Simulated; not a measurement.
## LiF (Griceite): band edges, effective masses and transport

How do electrons and holes move in LiF (Griceite)? Find the band edges, their curvature and the transport coefficients against doping.

Program: an electronic-structure code. Level of theory: DFT LDA, scalar-relativistic, plane waves, norm-conserving pseudopotentials. Results are calculated unless marked as measured.

**1. The structure**

The structure is cubic, space group Fm-3m (No. 225). Conventional cell: a = 4.028 Å, b = 4.028 Å, c = 4.028 Å, α = 90.00°, β = 90.00°, γ = 90.00°. Nearest to Li lie 6 F at 2.01 Å. F has 6 Li at 2.01 Å nearest. Farther neighbours and most contacts between anions are not listed.

**2. A first look on a coarse mesh**

A coarse mesh with broad smearing shows cheaply whether there is a gap and how far the cell is from rest. The later settings follow from it.

input.yaml

```yaml
crystal:
  lattice:
    - [0.0, 2.014, 2.014]
    - [2.014, 0.0, 2.014]
    - [2.014, 2.014, 0.0]
  atoms:
    - { symbol: Li, position: [0.0, 0.0, 0.0] }
    - { symbol: F, position: [0.5, 0.5, 0.5] }
kpoints:
  mp_grid: { grid: [8, 8, 8] }
hamiltonian:
  xc: lda
  pseudopotentials: { kind: nc }
scf:
  occupations: { method: gaussian, width: 0.05 }
output:
  forces: true
  stress: true
  eigenvalues: true
```

Run with:

```bash
dft run input.yaml --threads 4 --pin off --max-ram 9216MiB --backend cpu --events-out ev --progress --plain --runs-dir out
```

The program printed:

```text
Engine: dft, aarch64-unknown-linux-gnu
Pseudopotentials: kind: nc
Pseudopotential: Li, nc, valence charge 3, recommended cutoff 1006.821291 eV (normal), Li.nc.paw (PseudoDojo's, or run here from an input of PseudoDojo's)
Pseudopotential: F, nc, valence charge 7, recommended cutoff 1142.878222 eV (normal), F.nc.paw (PseudoDojo's, or run here from an input of PseudoDojo's)
Functional definition: SPW92
  exchange = slater_x
  correlation = pw_c
Crystal: 2 atoms, lattice volume = 16.338 Å³
Basis set: ecut = 1142.878222 eV, 1459 PW (Γ)
Bands: 9, of which v1, the nominal top of the filled ones, is band 5 counted from 1 (4 counted from 0)
Symmetry: 48 space group operations
Space group: Fm-3m (ITA 225), of the structure as read, at distance tolerance 2.5e-5 Å
k-points: 29 of 512
Non-local potential: Li, projectors of the file, l = 0: 2, l = 1: 2
Non-local potential: F, projectors of the file, l = 0: 2, l = 1: 2, l = 2: 1
Initial density: superposition of atomic densities (chi_scale 0.1, normalization cell, long waves kept (reshape's long-wave potential 0.00 eV rms))
Initial wavefunctions: pseudopotential atomic-orbital guess
Functional: x = slater, c = lda
SCF iter   1: F=—  HF=-866.363970 eV  |F-HF|=—  |Δ(HF+E_count)|=         —  Δρ=7.43e-2  dr2=3.92e-1  ethr=3.10e-3  ⟨swp⟩=5.2  Hψ=2004  notcnv=0
preconditioner: auto → none  [insulator: Δε(μ)=8.291 eV  Ē_g=21.627 eV  σ=0.050 eV  W_gap=1.00  n_scr=0 (ndim 8)  ℏωp=26.0 eV  f_vac=0.000  D(μ)=0.00/eV (n_scr^D=0)  ε∞_Penn≈2.4]
SCF iter   2: F=—  HF=-866.183098 eV  |F-HF|=—  |Δ(HF+E_count)|=   1.81e-1  Δρ=2.99e-2  dr2=7.44e-2  ethr=3.10e-3  ⟨swp⟩=2.0  Hψ=609  notcnv=0
SCF iter   3: F=—  HF=-866.154117 eV  |F-HF|=—  |Δ(HF+E_count)|=   2.90e-2  Δρ=1.31e-2  dr2=1.46e-2  ethr=7.44e-4  ⟨swp⟩=2.4  Hψ=519  notcnv=0
SCF iter   4: F=—  HF=-866.149217 eV  |F-HF|=—  |Δ(HF+E_count)|=   4.90e-3  Δρ=2.46e-3  dr2=1.68e-4  ethr=1.46e-4  ⟨swp⟩=2.8  Hψ=508  notcnv=0
SCF iter   5: F=—  HF=-866.149244 eV  |F-HF|=—  |Δ(HF+E_count)|=   2.63e-5  Δρ=6.33e-5  dr2=2.26e-7  ethr=1.68e-6  ⟨swp⟩=1.3  Hψ=273  notcnv=0
SCF iter   6: F=—  HF=-866.149243 eV  |F-HF|=—  |Δ(HF+E_count)|=   1.13e-7  Δρ=9.13e-6  dr2=4.23e-9  ethr=1.00e-9  ⟨swp⟩=6.4  Hψ=1358  notcnv=0
SCF iter   7: F=-866.149243 eV  HF=-866.149243 eV  |F-HF|=1.23e-11  |Δ(HF+E_count)|=   1.09e-9  Δρ=1.20e-6  dr2=4.00e-11  ethr=4.23e-11  ⟨swp⟩=1.1  Hψ=755  notcnv=0
SCF 1 converged in 7 iterations: F = -866.149243 eV  dr2 = 4.00e-11
SCF converged after 7 iterations
Free energy (F): -866.149243 eV
Harris-Foulkes:  -866.149243 eV  (|F-HF|=1.23e-11)
Internal energy: -866.149243 eV  (E = F + TS)
E sigma→0 (E₀):  -866.149243 eV
Fermi energy:    4.933044 eV
--- Per-component energies (eV) ---
  E_band       = -119.454863
  E_kinetic    = 581.230094
  E_local      = -725.394464  (includes V_loc(G=0)·N_el)
  E_nonlocal   = -196.472878
  E_hartree    = 223.615757
  E_xc         = -191.998065
  E_vxc        = -226.049178  (∫ρ·V_xc dr)
  E_ewald      = -557.129686
  E_smearing   = -0.000000  (= −TS)
  E_closure    = 0.000000  (closes the sum)
  Σ components = -866.149243   (vs F -866.149243, Δ=0.00e0)
--- Forces (eV/Å), atoms counted from 1 ---
  atom   1  Li    -0.00000000     0.00000000    -0.00000000
  atom   2  F      0.00000000    -0.00000000    -0.00000000
  max |Σ_I F_I| component: 6.25e-29 eV/Å
--- Stress (GPa, compression-positive) ---
       -6.640796       0.000000      -0.000000
        0.000000      -6.640796      -0.000000
        0.000000      -0.000000      -6.640796
  P = ⅓ Tr σ = -6.6408 GPa (-66.408 kbar)
--- Band table (eV; the first three rows and the last of 29) ---
  k-point 0: bands = ["-39.1795", "-19.0085", "0.5007", "0.5007", "0.5007", "9.3650", "23.9981", "23.9981", "23.9981"]
  k-point 1: bands = ["-39.1695", "-18.9479", "0.0583", "0.4653", "0.4653", "9.7922", "20.6942", "22.4053", "22.4053"]
  k-point 2: bands = ["-39.1452", "-18.7957", "-0.8906", "0.3826", "0.3826", "10.5741", "18.0643", "20.6277", "20.6277"]
  k-point 28: bands = ["-39.0919", "-18.3088", "-1.6355", "-1.6355", "-0.3042", "15.1702", "15.1702", "17.5560", "19.4546"]
```

Elapsed: 0.45 s, on 4 threads of Arm Neoverse V1, shared host; peak memory 0.26 GiB.

This step gave:

```yaml
free_energy: -866.1492 eV
pressure: -6.641 GPa
energy_per_atom: -433.0746 eV
volume_per_atom: 8.169 Å³/atom
vbm_k: 0, 0, 0
cbm_k: 0, 0, 0
gap_on_the_ground_state_mesh: 8.864 eV
direct_gap_on_the_ground_state_mesh: 8.864 eV
```

The cell starts stretched (-6.6 GPa), and the mesh shows a gap of 8.86 eV.

**3. The cell as tabulated**

The cell keeps its given size, so that the results do not carry the functional's error in volume. Symmetry or small forces leave the ions in place.

input.yaml, the sections that differ from step 2:

```yaml
kpoints:
  mp_grid: { grid: [10, 10, 10] }
scf:
  occupations: { method: gaussian, width: 0.02 }
output:
  forces: true
  stress: true
  eigenvalues: true
  populations: true
  write_density: true
  write_potential: true
  elf: true
  volumetric_format: npy
# crystal, hamiltonian: as in step 2
```

The program printed:

```text
[...]
Crystal: 2 atoms, lattice volume = 16.338 Å³
Basis set: ecut = 1142.878222 eV, 1459 PW (Γ)
Bands: 9, of which v1, the nominal top of the filled ones, is band 5 counted from 1 (4 counted from 0)
Symmetry: 48 space group operations
[...]
k-points: 47 of 1000
[...]
SCF iter   1: F=—  HF=-866.363978 eV  |F-HF|=—  |Δ(HF+E_count)|=         —  Δρ=7.43e-2  dr2=3.92e-1  ethr=3.10e-3  ⟨swp⟩=5.0  Hψ=3327  notcnv=0
[...]
SCF iter   7: F=-866.149244 eV  HF=-866.149244 eV  |F-HF|=1.26e-11  |Δ(HF+E_count)|=   1.01e-9  Δρ=1.22e-6  dr2=4.07e-11  ethr=4.33e-11  ⟨swp⟩=4.3  Hψ=1914  notcnv=0
SCF 1 converged in 7 iterations: F = -866.149244 eV  dr2 = 4.07e-11
SCF converged after 7 iterations
Free energy (F): -866.149244 eV
[...]
Internal energy: -866.149244 eV  (E = F + TS)
E sigma→0 (E₀):  -866.149244 eV
Fermi energy:    4.932914 eV
[...]
--- Stress (GPa, compression-positive) ---
       -6.640788       0.000000       0.000000
        0.000000      -6.640788      -0.000000
       -0.000000      -0.000000      -6.640788
  P = ⅓ Tr σ = -6.6408 GPa (-66.408 kbar)
--- Band table (eV; the first three rows and the last of 47) ---
[...]
--- Löwdin populations: 2 sites ---
  site symbol       q [e]
     0     Li      2.2251
     1      F      7.7127
  spilling = 0.006220 (of n_electrons = 10.000000)
```

Wall time 0.87 s (4 threads); peak memory 0.29 GiB.

Electrostatic potential energy in the ac plane of the conventional cell at fractional y = 0.000, with atoms of Li and F within 0.2 Å of it. With pseudopotentials it is smooth inside the atoms' cores, unlike the true potential.

Ten even steps from '0' (-102 eV) to '9' (7 eV), each cell a mean:
```
78999831599987
89999987899998
99999999999999
99999999999999
89999999999999
37999987899985
03899876799971
15999877899983
78999988999998
99999999999999
99999999999999
99999998999999
78999853799998
67999710389987
```
Columns run along a (4.0 Å; values clipped at the 3rd and 97th percentile), rows up along c (4.0 Å), edges of the conventional cell, whose origin can differ from the input's. Atoms in or near the plane, at fractional coordinates: Li at (0.00, 0.00), Li at (0.50, 0.50), F at (0.50, 0.00), F at (0.00, 0.50).

ELF in the ac plane of the conventional cell at fractional y = 0.000, with atoms of Li and F within 0.2 Å of it. It is the smooth field of the valence electrons, not physical close to the nuclei.

Ten even steps from '_' (0.35 × 1e-1) to '@' (9.88 × 1e-1), each cell a mean:
```
@@##__::**%%##++%%##==__--%%
==..__..++##%%%%%%**--____--
________::++******==..______
++==::____..::::..____..--==
%%##++::______..______==**##
##%%##==__..##%%++__..**%%%%
::##%%++__==@@@@%%..::**%%++
++%%##==__--%%@@##__::**%%##
%%%%**--____--==..__..++##%%
****==..______________::++**
::..____..--==++==::____..::
..______==**##%%##++::______
%%++__..**%%%%##%%##==__..##
@@%%..::**%%++::##%%++__==@@
```
Columns run along a (4.0 Å), rows up along c (4.0 Å), edges of the conventional cell, whose origin can differ from the input's. Atoms in or near the plane, at fractional coordinates: Li at (0.00, 0.00), Li at (0.50, 0.50), F at (0.50, 0.00), F at (0.00, 0.50).

Valence density in the ac plane of the conventional cell at fractional y = 0.000, with atoms of Li and F within 0.2 Å of it. It is the smooth field of the valence electrons, not physical close to the nuclei.

Ten even steps from '0' (0 e/Å³) to '9' (13 e/Å³), each cell a mean:
```
51000256410003
00000022100000
00000000000000
00000000000000
10000000000001
53000012000014
55100059200026
64100035100025
21000000000002
00000000000000
00000000000000
00000011000000
20000145300001
92000265510005
```
Columns run along a (4.0 Å), rows up along c (4.0 Å), edges of the conventional cell, whose origin can differ from the input's. Atoms in or near the plane, at fractional coordinates: Li at (0.00, 0.00), Li at (0.50, 0.50), F at (0.50, 0.00), F at (0.00, 0.50).

**4. Bands over the whole zone**

Transport needs the bands over the whole zone. They are solved at fixed density on 22×22×22 points, with empty bands.

input.yaml, the sections that differ from step 3:

```yaml
kpoints:
  mp_grid: { grid: [10, 10, 10] }
  band_path:
    path:
      - [[0.0, 0.0, 0.0], [0.5, 0.0, 0.5], [0.625, 0.25, 0.625]]
      - [[0.375, 0.375, 0.75], [0.0, 0.0, 0.0], [0.5, 0.5, 0.5], [0.5, 0.25, 0.75], [0.5, 0.0, 0.5]]
    npoints: 8
scf:
  occupations: { method: gaussian, width: 0.01 }
  n_extra_bands: 8
output:
  eigenvalues: true
  boltztrap: { nscf_kmesh: [22, 22, 22] }
checkpoint:
  read: start.run
  write: ck
  compress: false
  write_wavefunctions: false
  write_every: 100000
# crystal, hamiltonian: as in step 3
```

The program printed:

```text
[...]
Crystal: 2 atoms, lattice volume = 16.338 Å³
Basis set: ecut = 1142.878222 eV, 1459 PW (Γ)
Bands: 13, of which v1, the nominal top of the filled ones, is band 5 counted from 1 (4 counted from 0)
Symmetry: 48 space group operations
[...]
k-points: 47 of 1000
[...]
Stability of the state it starts from, as read at its close in the unpolarized treatment: not read negative (Ritz values of 1 − χ₀K, real part plus size of imaginary part, from 0.99 to 1.1, by its mixing steps under the symmetry group of the SCF that read it)
[...]
iter 1 solved again at ethr=1.24e-9 eV; its pass at ethr=3.10e-3 eV (dr2=1.24e-7 eV) is discarded
[...]
SCF iter   2: F=-866.149244 eV  HF=-866.149244 eV  |F-HF|=2.05e-12  |Δ(HF+E_count)|=  1.46e-10  Δρ=6.22e-7  dr2=8.51e-12  ethr=1.00e-12  ⟨swp⟩=4.1  Hψ=1737  notcnv=0
SCF 1 converged in 2 iterations: F = -866.149244 eV  dr2 = 8.51e-12
NSCF: frozen V_eff on 50 k-points
[...]
SCF converged after 2 iterations
Free energy (F): -866.149244 eV
[...]
Internal energy: -866.149244 eV  (E = F + TS)
E sigma→0 (E₀):  -866.149244 eV
Fermi energy:    4.932892 eV
[...]
--- Band table (eV; the first three rows and the last of 47) ---
  k-point 0: bands = [... 1 lower, -19.0085, 0.5007, 0.5007, 0.5007, 9.3650, 23.9981, 23.9981, 23.9981, ... 4 higher]
  k-point 1: bands = [... 1 lower, -18.9691, 0.2081, 0.4776, 0.4776, 9.6503, 21.3864, 22.7837, 22.7837, ... 4 higher]
  k-point 2: bands = [... 1 lower, -18.8632, -0.4927, 0.4183, 0.4183, 10.2778, 18.9285, 21.2951, 21.2951, ... 4 higher]
  k-point 46: bands = [... 1 lower, -18.3059, -1.9450, -1.3110, -0.3254, 15.0487, 15.3668, 17.5735, 19.5243, ... 4 higher]
```

Wall time 3.1 s (4 threads); peak memory 0.36 GiB; 12 s of CPU time.

The electronic bands at the labelled points (eV, zero at the Fermi level of the run; v1 is the highest filled band, c1 the lowest empty one):

```
    point     v3     v2     v1     c1
        Γ  -4.43  -4.43  -4.43   4.43
  halfway  -5.89  -4.95  -4.95   6.71
        X  -7.52  -5.46  -5.46  10.00
  halfway  -7.39  -5.64  -5.38  10.01
        U  -7.00  -6.03  -5.18   9.68
jump to K  -7.00  -6.03  -5.18   9.68
  halfway  -5.96  -5.21  -4.52   6.37
        Γ  -4.43  -4.43  -4.43   4.43
  halfway  -5.82  -4.55  -4.55   5.64
        L  -6.99  -4.66  -4.66   6.00
  halfway  -6.81  -5.69  -4.92   7.74
        W  -6.57  -6.57  -5.24  10.24
  halfway  -7.26  -5.80  -5.35  10.03
        X  -7.52  -5.46  -5.46  10.00
```

The electronic bands as a text plot (rows in eV):

```
    9.9 |          ++++++++                              ++++++++
    9.1 |         +                                     +
    8.4 |                  +                           +
    7.6 |       ++          ++                        +
    6.9 |     ++              ++                     +
    6.2 |                       +            ++++++++
    5.4 |    +                   ++++      ++
    4.7 |++++                        ++++++
    3.9 |
    3.2 |
    2.5 |
    1.7 |
    1.0 |
    0.2 |
   -0.5 |
   -1.2 |
   -2.0 |
   -2.7 |
   -3.5 |
   -4.2 |**                     *************
   -4.9 |  *******       *************   **  ****************
   -5.7 |    ***  *********   *****        **        **      ****
   -6.4 |       **         *****             ***       ******
   -7.2 |         *********                     *******     *****
         Γ           X  U|K            Γ         L        W     X
```

On this path the gap is nearly direct (within 0.01 eV), 8.86 eV, with the valence top between K and Γ and the conduction bottom at Γ.

**5. Search between mesh points**

An extremum need not lie on a mesh point. Small steps around each candidate give slope and curvature, and a Newton step moves towards the true extremum.

input.yaml, the sections that differ from step 4:

```yaml
kpoints:
  mp_grid: { grid: [10, 10, 10] }
output:
  eigenvalues: true
  eigenstates:
    kpoints:
      - [0.0, 0.045454545, -0.045454545]
      - [0.0, 0.065136941, -0.02577215]
      - [0.019682396, 0.045454545, -0.02577215]
      - [0.019682396, 0.065136941, -0.045454545]
      - [0.013917555, 0.059372101, -0.017619435]
      - [-0.013917555, 0.059372101, -0.045454545]
      - [0.013917555, 0.073289656, -0.03153699]
      - [-0.013917555, 0.045454545, -0.03153699]
      - [0.027835111, 0.059372101, -0.03153699]
      - [0.0, 0.03153699, -0.03153699]
      - [0.0, 0.02577215, -0.065136941]
      - [-0.019682396, 0.045454545, -0.065136941]
      - [-0.019682396, 0.02577215, -0.045454545]
      - [-0.013917555, 0.03153699, -0.073289656]
      - [0.013917555, 0.03153699, -0.045454545]
      - [-0.013917555, 0.017619435, -0.059372101]
      - [0.013917555, 0.045454545, -0.059372101]
      - [-0.027835111, 0.03153699, -0.059372101]
      - [0.0, 0.059372101, -0.059372101]
# crystal, hamiltonian, scf, checkpoint: as in step 4
```

The program printed:

```text
[...]
Crystal: 2 atoms, lattice volume = 16.338 Å³
Basis set: ecut = 1142.878222 eV, 1459 PW (Γ)
Bands: 13, of which v1, the nominal top of the filled ones, is band 5 counted from 1 (4 counted from 0)
Symmetry: 48 space group operations
[...]
k-points: 47 of 1000
[...]
SCF iter   2: F=-866.149244 eV  HF=-866.149244 eV  |F-HF|=2.05e-12  |Δ(HF+E_count)|=  1.46e-10  Δρ=6.22e-7  dr2=8.51e-12  ethr=1.00e-12  ⟨swp⟩=4.1  Hψ=1737  notcnv=0
SCF 1 converged in 2 iterations: F = -866.149244 eV  dr2 = 8.51e-12
[...]
SCF converged after 2 iterations
Free energy (F): -866.149244 eV
[...]
Internal energy: -866.149244 eV  (E = F + TS)
E sigma→0 (E₀):  -866.149244 eV
Fermi energy:    4.932892 eV
[...]
--- Band table (eV; the first three rows and the last of 47) ---
  k-point 0: bands = [... 1 lower, -19.0085, 0.5007, 0.5007, 0.5007, 9.3650, 23.9981, 23.9981, 23.9981, ... 4 higher]
  k-point 1: bands = [... 1 lower, -18.9691, 0.2081, 0.4776, 0.4776, 9.6503, 21.3864, 22.7837, 22.7837, ... 4 higher]
  k-point 2: bands = [... 1 lower, -18.8632, -0.4927, 0.4183, 0.4183, 10.2778, 18.9285, 21.2951, 21.2951, ... 4 higher]
  k-point 46: bands = [... 1 lower, -18.3059, -1.9450, -1.3110, -0.3254, 15.0487, 15.3668, 17.5735, 19.5243, ... 4 higher]
```

The job ended after 0.78 s (4 threads; peak memory 0.27 GiB; 2.6 s of CPU time).

**6. Search between mesh points**

input.yaml, the sections that differ from step 5:

```yaml
output:
  eigenvalues: true
  eigenstates:
    kpoints:
      - [0.0, 0.050496889, -0.050496889]
      - [0.0, 0.057057688, -0.043936091]
      - [0.006560799, 0.050496889, -0.043936091]
      - [0.006560799, 0.057057688, -0.050496889]
      - [0.004639185, 0.055136074, -0.041218519]
      - [-0.004639185, 0.055136074, -0.050496889]
      - [0.004639185, 0.05977526, -0.045857704]
      - [-0.004639185, 0.050496889, -0.045857704]
      - [0.00927837, 0.055136074, -0.045857704]
      - [0.0, 0.045857704, -0.045857704]
      - [0.0, 0.043936091, -0.057057688]
      - [-0.006560799, 0.050496889, -0.057057688]
      - [-0.006560799, 0.043936091, -0.050496889]
      - [-0.004639185, 0.045857704, -0.05977526]
      - [0.004639185, 0.045857704, -0.050496889]
      - [-0.004639185, 0.041218519, -0.055136074]
      - [0.004639185, 0.050496889, -0.055136074]
      - [-0.00927837, 0.045857704, -0.055136074]
      - [0.0, 0.055136074, -0.055136074]
# crystal, kpoints, hamiltonian, scf, checkpoint: as in step 5
```

The program printed:

```text
[...]
Crystal: 2 atoms, lattice volume = 16.338 Å³
Basis set: ecut = 1142.878222 eV, 1459 PW (Γ)
Bands: 13, of which v1, the nominal top of the filled ones, is band 5 counted from 1 (4 counted from 0)
Symmetry: 48 space group operations
[...]
k-points: 47 of 1000
[...]
--- Band table (eV; the first three rows and the last of 47) ---
  k-point 0: bands = [... 1 lower, -19.0085, 0.5007, 0.5007, 0.5007, 9.3650, 23.9981, 23.9981, 23.9981, ... 4 higher]
  k-point 1: bands = [... 1 lower, -18.9691, 0.2081, 0.4776, 0.4776, 9.6503, 21.3864, 22.7837, 22.7837, ... 4 higher]
  k-point 2: bands = [... 1 lower, -18.8632, -0.4927, 0.4183, 0.4183, 10.2778, 18.9285, 21.2951, 21.2951, ... 4 higher]
  k-point 46: bands = [... 1 lower, -18.3059, -1.9450, -1.3110, -0.3254, 15.0487, 15.3668, 17.5735, 19.5243, ... 4 higher]
[key lines of the parts left out:]
SCF converged after 2 iterations
Free energy (F): -866.149244 eV
Fermi energy:    4.932892 eV
```

It took 0.78 s on 4 threads; peak memory 0.27 GiB.

(Part 1 of 2 ends here.)

[Launcher and loader lines and one remark on files are left out of these logs.]

[Logs are printed without paths, hosts, clocks, repeated set-up lines and the standing remarks that a program may print on its own settings, such as how far it seeks lower states.]

[Hosts, paths, dates, database ids (printed as entryN), source tags and the programs' standing remarks are cut or masked in the printed files.]
